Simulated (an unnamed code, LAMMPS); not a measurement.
**Structural relaxation of glassy 63SiO2-22Al2O3-15ZnO (mol %) (89 atoms)**

Wanted: the relaxed structure of glassy 63SiO2-22Al2O3-15ZnO (mol %) (89 atoms) and its electronic structure.

Calculated with the unnamed code; Kohn-Sham DFT, PBE, PAW (set soft_2), plane waves.

## (1) The structure

The cell holds 89 atoms: 17 Si, 12 Al, 4 Zn and 56 O. Its edges and angles: a = 10.358 Å, b = 10.358 Å, c = 10.358 Å, α = 90.0°, β = 90.0°, γ = 90.0°. 89 atoms (17 Si, 12 Al, 4 Zn, 56 O) placed at random at 2.7 g/cm³, melted at 4000 K for 10 ps at fixed volume with the Morse and Coulomb pair potential with partial charges (Pedone, Malavasi, Menziani, Cormack and Segre, J. Phys. Chem. B 110, 11780 (2006)). Quenched from 4000 K to 300 K at 20 K/ps and fixed volume, held 10 ps at zero pressure, then minimised at fixed cell.

What the set-up can't give: The quench rate of 20 K/ps is many orders above laboratory rates, so the cell is likely richer in defects and strain than a real sample. The starting topology of bonds comes from the classical model. The Brillouin zone is sampled at Γ only, in a cell whose shortest periodic width is 10 Å.

## (2) How the cell was made

A classical potential makes the cell.

This step: classical MD, Morse and Coulomb pair potential with partial charges (Pedone, Malavasi, Menziani, Cormack and Segre, J. Phys. Chem. B 110, 11780 (2006)) (LAMMPS 22 Jul 2025 - Update 4).

File in.lmp:

```
# melt-quench of Si17Al12Zn4O56
units metal
atom_style charge
boundary p p p
region box block 0 10.6376 0 10.6376 0 10.6376
create_box 4 box
mass 1 28.0850   # Si
mass 2 26.9815   # Al
mass 3 65.3800   # Zn
mass 4 15.9990   # O
create_atoms 1 random 17 579181 NULL overlap 1.5 maxtry 2000
create_atoms 2 random 12 579188 NULL overlap 1.5 maxtry 2000
create_atoms 3 random 4 579195 NULL overlap 1.5 maxtry 2000
create_atoms 4 random 56 579202 NULL overlap 1.5 maxtry 2000
pair_style hybrid/overlay pedone 5.5 coul/long 8.0
pair_coeff * * coul/long
pair_coeff 1 4 pedone 0.340554 2.006700 2.100000 1   # Si-O
pair_coeff 2 4 pedone 0.361581 1.900442 2.164818 0.9   # Al-O
pair_coeff 3 4 pedone 0.001221 3.150679 2.851850 1   # Zn-O
pair_coeff 4 4 pedone 0.042395 1.379316 3.618701 22   # O-O
set type 1 charge 2.4
set type 2 charge 1.8
set type 3 charge 1.2
set type 4 charge -1.2
kspace_style pppm 1.0e-4
neigh_modify delay 0 every 1 check yes
thermo_style custom step time temp pe press density
thermo_modify norm yes
timestep 0.002
thermo 100
min_style cg
minimize 1e-4 1e-4 200 2000
reset_timestep 0
velocity all create 4000 579182 mom yes dist gaussian
# [... 14 lines left out ...]
thermo 1666
fix md all npt temp 300 300 0.2 iso 0 0 2
run 5000 post no
unfix md
thermo 100
min_style cg
minimize 0 1e-3 2000 20000
write_dump all custom glass.dump id type xs ys zs modify sort id
```

The run is started by

```bash
$ lmp -in in.lmp -log none -nocite
```

Numbers of over 12 decimals in the logs are rounded to 6 here.

Output:

```text
LAMMPS (22 Jul 2025 - Update 4)
Created orthogonal box = (0 0 0) to (10.6376 10.6376 10.6376)
Created 17 atoms
Created 12 atoms
Created 4 atoms
Created 56 atoms
PPPM initialization ...
  G vector (1/distance) = 0.38466043
  grid = 12 12 12
  estimated relative force accuracy = 5.2606932e-05
   Step          Time           Temp          PotEng         Press         Density
         0   0              0             -5.5117502      393788.52      2.7019862
        89   0.178          0             -15.303091     -21877.351      2.7019862
Minimization stats:
  Stopping criterion = energy tolerance
[... 37 lines left out ...]
    103292   206.584        311.01943     -15.423392      1777.5124      2.9731343
    103500   207            297.08601     -15.427083     -13925.366      2.9270763
   Step          Time           Temp          PotEng         Press         Density
    103500   207            297.08601     -15.427083     -13925.401      2.9270763
    103513   207.026        297.08601     -15.464753     -4431.596       2.9270763
Minimization stats:
  Stopping criterion = linesearch alpha is zero
  Energy initial, next-to-last, final =
      -15.427082844469  -15.4647531857901  -15.4647531857901
  Force two-norm initial, final = 10.804447 0.57693083
  Iterations, force evaluations = 13 61
```

## (3) Single point at the start

A single point comes first, to see the forces before anything moves.

File input.yaml:

```yaml
crystal:
  lattice:
    - [10.35762, 0.0, 0.0]
    - [0.0, 10.35762, 0.0]
    - [0.0, 0.0, 10.35762]
  atoms:
    - { symbol: Si, position: [0.09202, 0.79256, 0.88016] }
    - { symbol: Si, position: [0.93826, 0.43476, 0.87249] }
    - { symbol: Si, position: [0.38687, 0.87363, 0.40359] }
    - { symbol: Si, position: [0.87759, 0.63336, 0.38538] }
    - { symbol: Si, position: [0.82885, 0.76808, 0.9791] }
    - { symbol: Si, position: [0.37844, 0.1729, 0.3141] }
    - { symbol: Si, position: [0.28475, 0.87445, 0.66746] }
    - { symbol: Si, position: [0.75013, 0.00151, 0.16585] }
    - { symbol: Si, position: [0.39742, 0.5829, 0.65716] }
    - { symbol: Si, position: [0.70161, 0.40821, 0.02692] }
    - { symbol: Si, position: [0.29108, 0.55243, 0.92258] }
    - { symbol: Si, position: [0.88784, 0.25726, 0.21962] }
    - { symbol: Si, position: [0.03554, 0.14846, 0.83656] }
    - { symbol: Si, position: [0.61803, 0.62025, 0.22936] }
    - { symbol: Si, position: [0.5064, 0.9936, 0.82494] }
    - { symbol: Si, position: [0.5103, 0.17477, 0.05782] }
    - { symbol: Si, position: [0.49871, 0.42668, 0.42766] }
    - { symbol: Al, position: [0.13314, 0.33967, 0.35576] }
    - { symbol: Al, position: [0.71946, 0.24667, 0.49186] }
    - { symbol: Al, position: [0.00791, 0.57926, 0.1402] }
    - { symbol: Al, position: [0.90097, 0.92922, 0.42965] }
    - { symbol: Al, position: [0.456, 0.78918, 0.0513] }
    - { symbol: Al, position: [0.02452, 0.50812, 0.57924] }
    - { symbol: Al, position: [0.21283, 0.61866, 0.34944] }
    - { symbol: Al, position: [0.99481, 0.20094, 0.56716] }
    - { symbol: Al, position: [0.56204, 0.68581, 0.85684] }
    - { symbol: Al, position: [0.65417, 0.95477, 0.46372] }
    - { symbol: Al, position: [0.79406, 0.0433, 0.70163] }
    - { symbol: Al, position: [0.17823, 0.83006, 0.15681] }
    - { symbol: Zn, position: [0.19698, 0.27953, 0.07422] }
    - { symbol: Zn, position: [0.16278, 0.02902, 0.41348] }
    - { symbol: Zn, position: [0.71305, 0.52441, 0.63489] }
    - { symbol: Zn, position: [0.04447, 0.0345, 0.10259] }
    - { symbol: O, position: [0.09609, 0.16072, 0.69505] }
    - { symbol: O, position: [0.55221, 0.60137, 0.7139] }
    - { symbol: O, position: [0.96365, 0.28423, 0.86146] }
    - { symbol: O, position: [0.0011, 0.48717, 0.00172] }
    - { symbol: O, position: [0.32708, 0.86114, 0.10048] }
    - { symbol: O, position: [0.88858, 0.68917, 0.09591] }
    - { symbol: O, position: [0.94222, 0.76291, 0.8677] }
    - { symbol: O, position: [0.18568, 0.66894, 0.9139] }
    - { symbol: O, position: [0.23194, 0.45867, 0.31296] }
    - { symbol: O, position: [0.1167, 0.94959, 0.25364] }
    - { symbol: O, position: [0.51007, 0.85095, 0.89787] }
    - { symbol: O, position: [0.7823, 0.90215, 0.05337] }
    - { symbol: O, position: [0.39709, 0.01859, 0.33784] }
    - { symbol: O, position: [0.5855, 0.30444, 0.0177] }
    - { symbol: O, position: [0.63554, 0.39451, 0.51261] }
    - { symbol: O, position: [0.75601, 0.95328, 0.31576] }
    - { symbol: O, position: [0.352, 0.73094, 0.65968] }
    - { symbol: O, position: [0.04082, 0.28217, 0.22138] }
    - { symbol: O, position: [0.6206, 0.08367, 0.13586] }
    - { symbol: O, position: [0.04613, 0.3482, 0.5029] }
    - { symbol: O, position: [0.65544, 0.52907, 0.10748] }
    - { symbol: O, position: [0.73559, 0.64656, 0.32581] }
    - { symbol: O, position: [0.42872, 0.63508, 0.95897] }
    - { symbol: O, position: [0.4729, 0.09596, 0.93414] }
    - { symbol: O, position: [0.86587, 0.56547, 0.52734] }
    - { symbol: O, position: [0.93711, 0.77424, 0.3993] }
    - { symbol: O, position: [0.87454, 0.10413, 0.16492] }
    - { symbol: O, position: [0.81679, 0.26016, 0.35493] }
    - { symbol: O, position: [0.5278, 0.52655, 0.31556] }
    - { symbol: O, position: [0.99001, 0.06439, 0.46689] }
    - { symbol: O, position: [0.46143, 0.28801, 0.37277] }
    - { symbol: O, position: [0.23431, 0.1983, 0.36913] }
    - { symbol: O, position: [0.64338, 0.02371, 0.76626] }
    - { symbol: O, position: [0.70964, 0.70745, 0.90929] }
    - { symbol: O, position: [0.27104, 0.91586, 0.51865] }
    - { symbol: O, position: [0.39158, 0.97033, 0.72579] }
    - { symbol: O, position: [0.11966, 0.13987, 0.96618] }
    - { symbol: O, position: [0.5598, 0.74926, 0.17023] }
    - { symbol: O, position: [0.91981, 0.04514, 0.81388] }
    - { symbol: O, position: [0.08745, 0.87281, 0.01318] }
    - { symbol: O, position: [0.80765, 0.3375, 0.11816] }
    - { symbol: O, position: [0.32176, 0.51571, 0.77192] }
    - { symbol: O, position: [0.39015, 0.19435, 0.15731] }
    - { symbol: O, position: [0.1351, 0.60223, 0.50191] }
    - { symbol: O, position: [0.13893, 0.67263, 0.19433] }
    - { symbol: O, position: [0.32155, 0.74979, 0.34952] }
    - { symbol: O, position: [0.52611, 0.85454, 0.46272] }
    - { symbol: O, position: [0.41078, 0.49991, 0.5319] }
    - { symbol: O, position: [0.99056, 0.49281, 0.7411] }
    - { symbol: O, position: [0.27057, 0.43296, 0.00541] }
    - { symbol: O, position: [0.62633, 0.11245, 0.48394] }
    - { symbol: O, position: [0.79177, 0.93443, 0.56573] }
    - { symbol: O, position: [0.95589, 0.5329, 0.2959] }
    - { symbol: O, position: [0.83034, 0.20146, 0.61756] }
    - { symbol: O, position: [0.77664, 0.4422, 0.89277] }
    - { symbol: O, position: [0.16289, 0.86094, 0.75996] }
kpoints:
  mp_grid: { grid: [1, 1, 1] }
hamiltonian:
  xc: pbe
scf:
  occupations: { method: fixed }
output:
  forces: true
```

The run is started by

```bash
$ dft run input.yaml --threads 4 --pin off --max-ram 8192MiB --backend cpu --events-out ev --progress --plain --runs-dir out
```

Output:

```text
Engine: dft, aarch64-unknown-linux-gnu
Pseudopotentials: kind: paw
Pseudopotential: Si, paw, valence charge 4, recommended cutoff 420 eV (normal), Si.paw
Pseudopotential: Al, paw, valence charge 3, recommended cutoff 420 eV (normal), Al.paw
Pseudopotential: Zn, paw, valence charge 12, recommended cutoff 420 eV (normal), Zn.paw
Pseudopotential: O, paw, valence charge 6, recommended cutoff 420 eV (normal), O.paw
[... 5 lines on functional and potentials left out ...]
Crystal: 89 atoms, lattice volume = 1111.168 Å³
Basis set: ecut = 420 eV, 21823 PW (Γ), exchange–correlation on 144×144×144 points (8 copies of the dense FFT grid, shifted against one another)
Bands: 333, of which v1, the nominal top of the filled ones, is band 244 counted from 1 (243 counted from 0)
Symmetry: 1 space group operations
Space group: P1 (ITA 1), of the structure as read, at distance tolerance 1.0e-4 Å
k-points: 1
[... 9 lines on functional and potentials left out ...]
Initial density: superposition of atomic densities (neutral atoms: chi_scale 0, normalization atom), corrected by the library's trained network
Initial wavefunctions: pseudopotential atomic-orbital guess
Functional: x = pbe(κ = 0.804, μ = 0.219515), c = pbe(β = 0.066725)
SCF iter   1: F=—  HF=-62399.260786 eV  |F-HF|=—  |Δ(HF+E_count)|=         —  Δρ=2.42e-3  dr2=9.08e-2  ethr=1.77e-3  ⟨swp⟩=6.0  Hψ=1268  notcnv=0  defer=87
preconditioner: auto → Resta (q_TF=auto, 2.379 Å⁻¹)  ε∞=3.4  [insulator: Δε(μ)=2.732 eV  Ē_g=15.885 eV  n_scr=250 (ndim 8)  ℏωp=24.6 eV  f_vac=0.121  ε∞_Penn≈3.4]
SCF iter   2: F=—  HF=-62399.224859 eV  |F-HF|=—  |Δ(HF+E_count)|=   3.59e-2  Δρ=1.30e-3  dr2=2.35e-2  ethr=1.86e-5  ⟨swp⟩=4.0  Hψ=566  notcnv=0  defer=87
SCF iter   3: F=—  HF=-62399.225617 eV  |F-HF|=—  |Δ(HF+E_count)|=   7.58e-4  Δρ=5.93e-4  dr2=6.13e-3  ethr=4.82e-6  ⟨swp⟩=2.0  Hψ=441  notcnv=0  defer=72
automatic band count: iteration 3 solves 318 bands in place of 333: the levels show a gap, and the empty bands left out lie too high to hold charge; the band table lists the bands solved (type scf.n_extra_bands for more)
SCF iter   4: F=—  HF=-62399.224767 eV  |F-HF|=—  |Δ(HF+E_count)|=   8.50e-4  Δρ=1.87e-4  dr2=4.51e-4  ethr=1.26e-6  ⟨swp⟩=2.0  Hψ=442  notcnv=0  defer=72
SCF iter   5: F=—  HF=-62399.224781 eV  |F-HF|=—  |Δ(HF+E_count)|=   1.37e-5  Δρ=1.29e-4  dr2=1.52e-4  ethr=9.24e-8  ⟨swp⟩=2.0  Hψ=450  notcnv=0  defer=72
SCF iter   6: F=—  HF=-62399.224785 eV  |F-HF|=—  |Δ(HF+E_count)|=   4.34e-6  Δρ=3.32e-5  dr2=1.24e-5  ethr=3.11e-8  ⟨swp⟩=2.0  Hψ=450  notcnv=0  defer=70
SCF iter   7: F=—  HF=-62399.225855 eV  |F-HF|=—  |Δ(HF+E_count)|=   1.07e-3  Δρ=1.77e-5  dr2=3.75e-6  ethr=2.54e-9  ⟨swp⟩=2.0  Hψ=562  notcnv=0  defer=68
SCF iter   8: F=—  HF=-62399.225855 eV  |F-HF|=—  |Δ(HF+E_count)|=   6.31e-7  Δρ=7.72e-6  dr2=8.77e-7  ethr=7.68e-10  ⟨swp⟩=2.0  Hψ=439  notcnv=0  defer=68
SCF iter   9: F=—  HF=-62399.225854 eV  |F-HF|=—  |Δ(HF+E_count)|=   2.93e-7  Δρ=3.28e-6  dr2=1.37e-7  ethr=1.80e-10  ⟨swp⟩=2.0  Hψ=439  notcnv=0  defer=68
SCF iter  10: F=-62399.225854 eV  HF=-62399.225854 eV  |F-HF|=2.60e-8  |Δ(HF+E_count)|=   6.60e-8  Δρ=1.50e-6  dr2=2.64e-8  ethr=2.05e-11  ⟨swp⟩=4.0  Hψ=974  notcnv=0
SCF 1 converged in 10 iterations: F = -62399.225854 eV  dr2 = 2.64e-8
  greatest PAW one-centre occupation: 0.990 electrons in one spin orbital (limit 2), on the Zn atom at site 29 (counted from 0), in its partial waves of l = 2
SCF converged after 10 iterations
Free energy (F): -62399.225854 eV
Harris-Foulkes:  -62399.225854 eV  (|F-HF|=2.60e-8)
Internal energy: -62399.225854 eV  (E = F + TS)
E sigma→0 (E₀):  -62399.225854 eV
Fermi energy:    4.225803 eV
--- Per-component energies (eV) ---
  E_band       = -1560.795251
  E_kinetic    = 11617.363860
  E_local      = -38299.300471  (includes V_loc(G=0)·N_el)
  E_nonlocal   = 5713.169128
  E_hartree    = 14938.200805
  E_xc         = -6143.309848
  E_vxc        = -6685.992029  (∫ρ·V_xc dr)
  E_paw        = -30574.805867  (= ΣΔE_a)
  E_vpaw       = -3782.576701  (= ΣTr[D̂ρ^β])
  E_aug_tail   = 0.142156  (compensation charges beyond the density's cutoff)
  E_ewald      = -19650.685618
  E_smearing   = -0.000000  (= −TS)
  E_closure    = -0.000000  (closes the sum)
  Σ components = -62399.225854   (vs F -62399.225854, Δ=0.00e0)
--- Forces (eV/Å), atoms counted from 1 ---
  atom   1  Si     0.90861091    -0.79141724     1.29576256
  atom   2  Si     0.00073009    -0.65384395     0.88657067
  atom   3  Si     0.20351235     1.09090851     0.86887513
  atom   4  Si     0.05431688    -0.01538891    -1.19212558
  atom   5  Si     1.66008395    -0.20077122     1.57750674
  atom   6  Si    -0.11432254    -0.84397331     0.46502033
  atom   7  Si     1.14595313    -1.47389085     1.07331843
  atom   8  Si    -0.01209080     0.75687460    -0.19857980
  atom   9  Si     0.34204898     1.23400460     1.60181500
  atom  10  Si     1.26063716    -0.81712125     1.12642604
  atom  11  Si     0.54560201     2.39596883    -1.43188032
  atom  12  Si    -1.76075575    -0.58511482     0.35903331
  atom  13  Si    -1.81396382     0.78848102    -1.31768412
  atom  14  Si     0.83604275    -0.62028254    -0.28506381
[...]
atom  88  O     -0.84629316     0.32893167    -1.05514808
  atom  89  O     -0.80992339     0.89325755    -0.82591431
  max |Σ_I F_I| component: 7.58e-5 eV/Å
```

Elapsed: 9.7 s, on 4 threads of Arm Neoverse V1, shared host; peak memory 1.3 GiB; 37 s of CPU time.

Read from the output:

| Item | Value |
| --- | --- |
| free energy | -62399.2259 eV |
| free energy per atom | -701.1149 eV/atom |
| SCF cycles | 10 |
| r.m.s. force component | 0.7704 eV/Å |
| longest force | 3.245 eV/Å |
| Fermi energy | 4.226 eV |

The r.m.s. force component of 0.77 eV/Å sets the starting point.

Length of the force by element:

```csv
element,coordination,atoms,mean length of the force (eV/Å),spread,least,most
Al,all,12,1.00,0.269,0.473,1.32
O,all,56,1.09,0.517,0.143,3.06
Si,all,17,1.77,0.657,0.783,3.24
Zn,all,4,0.708,0.410,0.337,1.40
```

## (4) Relaxation

The atoms are relaxed in the fixed cell, aiming at the force tolerance of the input.

Changes to input.yaml since step 3:

```diff
@@ -15 +15,4 @@
   forces: true
+relax:
+  f_tol: 0.05
+  max_steps: 120
```

Output:

```text
[...]
Crystal: 89 atoms, lattice volume = 1111.168 Å³
Basis set: ecut = 420 eV, 21823 PW (Γ), exchange–correlation on 144×144×144 points (8 copies of the dense FFT grid, shifted against one another)
Bands: 333, of which v1, the nominal top of the filled ones, is band 244 counted from 1 (243 counted from 0)
Symmetry: 1 space group operations
[...]
k-points: 1
[...]
SCF iter   1: F=—  HF=-62399.260786 eV  |F-HF|=—  |Δ(HF+E_count)|=         —  Δρ=2.42e-3  dr2=9.08e-2  ethr=1.77e-3  ⟨swp⟩=6.0  Hψ=1268  notcnv=0  defer=87
[...]
SCF iter   6: F=-62399.225848 eV  HF=-62399.225857 eV  |F-HF|=8.94e-6  |Δ(HF+E_count)|=   3.58e-5  Δρ=3.31e-5  dr2=1.23e-5  ethr=1.28e-8  ⟨swp⟩=2.0  Hψ=1016  notcnv=0
SCF 1 converged in 6 iterations: F = -62399.225848 eV  dr2 = 1.23e-5
[...]
relax step   1: F+E_penalty+E_count = -62399.22584781 eV  Δ(F+E_penalty+E_count) = +0.000e0 eV  max|allowed force component| = 3.017e0 eV/Å  Δτ_max = 0.0000 Å  (6 SCF iters, dr2 threshold 6.25e-5 eV, accepted)
[... from here on, the SCF cycles and remarks between the steps are left out ...]
relax step   2: F+E_penalty+E_count = -62400.64811920 eV  Δ(F+E_penalty+E_count) = -1.422e0 eV  max|allowed force component| = 2.100e0 eV/Å  Δτ_max = 0.0807 Å  (6 SCF iters, dr2 threshold 1.00e-4 eV, accepted)
relax step   3: F+E_penalty+E_count = -62402.13212400 eV  Δ(F+E_penalty+E_count) = -1.484e0 eV  max|allowed force component| = 3.685e-1 eV/Å  Δτ_max = 0.1961 Å  (7 SCF iters, dr2 threshold 1.00e-4 eV, accepted)
relax step   4: F+E_penalty+E_count = -62402.45161941 eV  Δ(F+E_penalty+E_count) = -3.195e-1 eV  max|allowed force component| = 4.494e-1 eV/Å  Δτ_max = 0.2000 Å  (8 SCF iters, dr2 threshold 8.49e-6 eV, accepted)
relax step   5: F+E_penalty+E_count = -62402.63047556 eV  Δ(F+E_penalty+E_count) = -1.789e-1 eV  max|allowed force component| = 3.850e-1 eV/Å  Δτ_max = 0.1976 Å  (7 SCF iters, dr2 threshold 1.26e-5 eV, accepted)
relax step   6: F+E_penalty+E_count = -62402.66690981 eV  Δ(F+E_penalty+E_count) = -3.643e-2 eV  max|allowed force component| = 5.067e-1 eV/Å  Δτ_max = 0.1945 Å  (7 SCF iters, dr2 threshold 1.00e-4 eV, accepted)
relax step   7: F+E_penalty+E_count = -62402.71259855 eV  Δ(F+E_penalty+E_count) = -4.569e-2 eV  max|allowed force component| = 2.211e-1 eV/Å  Δτ_max = 0.1510 Å  (7 SCF iters, dr2 threshold 1.00e-4 eV, accepted)
relax step   8: F+E_penalty+E_count = -62402.75367075 eV  Δ(F+E_penalty+E_count) = -4.107e-2 eV  max|allowed force component| = 6.798e-2 eV/Å  Δτ_max = 0.0556 Å  (7 SCF iters, dr2 threshold 9.30e-6 eV, accepted)
relax step   9: F+E_penalty+E_count = -62402.75838401 eV  Δ(F+E_penalty+E_count) = -4.713e-3 eV  max|allowed force component| = 4.750e-2 eV/Å  Δτ_max = 0.0312 Å  (9 SCF iters, accepted)
SCF converged after 9 iterations
Free energy (F): -62402.758384 eV
[...]
Internal energy: -62402.758384 eV  (E = F + TS)
E sigma→0 (E₀):  -62402.758384 eV
Fermi energy:    4.191650 eV
[...]
--- Forces (eV/Å), atoms counted from 1 ---
  atom   1  Si     0.00493973    -0.00358824    -0.02633043
  atom   2  Si    -0.01207806     0.01473261    -0.01828415
  atom   3  Si     0.01372389     0.00397366     0.00263805
  atom   4  Si    -0.01902216    -0.01219475     0.00723600
  atom   5  Si    -0.00356377     0.00814865    -0.01059286
  atom   6  Si     0.00907143    -0.02534777    -0.00435899
  atom   7  Si     0.01307203     0.01376788     0.00183256
  atom   8  Si    -0.04750101    -0.00586998     0.00240250
  atom   9  Si    -0.01419483    -0.00088000    -0.00379904
  atom  10  Si    -0.00384905    -0.00919152    -0.03392353
  atom  11  Si     0.01262598    -0.01352613    -0.01270002
  atom  12  Si    -0.01495230     0.00313614     0.01575457
  atom  13  Si     0.01008320    -0.01546394    -0.00961080
  atom  14  Si    -0.01947935     0.00930426     0.02169886
[...]
atom  88  O      0.00178479    -0.00830321     0.01220683
  atom  89  O     -0.01759761    -0.00327705     0.00548061
  max |Σ_I F_I| component: 2.14e-5 eV/Å
--- Relaxed structure (9 steps of the walk, 9 accepted, 0 SCFs on fresh bases) ---
  F+E_penalty+E_count = -62402.75838401 eV   max|allowed force component| = 4.750e-2 eV/Å
  atoms:
    - { symbol: Si, position: [0.103441, 0.792948, 0.885310] }
    - { symbol: Si, position: [0.926546, 0.424563, 0.876839] }
    - { symbol: Si, position: [0.384580, 0.875437, 0.408708] }
    - { symbol: Si, position: [0.877269, 0.630765, 0.383547] }
[...]
- { symbol: O, position: [0.167071, 0.871756, 0.762907] }
```

Run time: 69 s. Hardware: 4 threads; peak memory 1.3 GiB.

Step by step:

```csv
step,energy less that of the first step (eV),largest force component (eV/Å)
1,0.0000,3.0166
2,-1.4223,2.1005
3,-2.9063,0.3685
4,-3.2258,0.4494
5,-3.4046,0.3850
6,-3.4411,0.5067
7,-3.4868,0.2211
8,-3.5278,0.0680
9,-3.5325,0.0475
```

The atoms that moved most (Å):

```csv
atom,dx,dy,dz,length
Zn30,-0.484,0.420,-0.393,0.752
O36,-0.400,-0.162,0.142,0.454
O67,0.166,0.024,-0.280,0.327
O34,0.021,0.258,0.069,0.268
Zn32,-0.036,0.157,-0.198,0.255
O37,0.124,-0.215,0.033,0.251
O79,-0.160,0.117,-0.127,0.235
O83,0.148,0.051,0.155,0.220
```

The relaxation changed the energy by -39.7 meV/atom, and atoms moved by 0.16 Å r.m.s., 0.75 Å at most.

[end of part 1 of 2]

[Logs are printed without paths, hosts, clocks, repeated set-up lines and the standing remarks that a program may print on its own settings, such as how far it seeks lower states.]

[Hosts, paths, dates, database ids (printed as entryN), source tags and the programs' standing remarks are cut or masked in the printed files.]
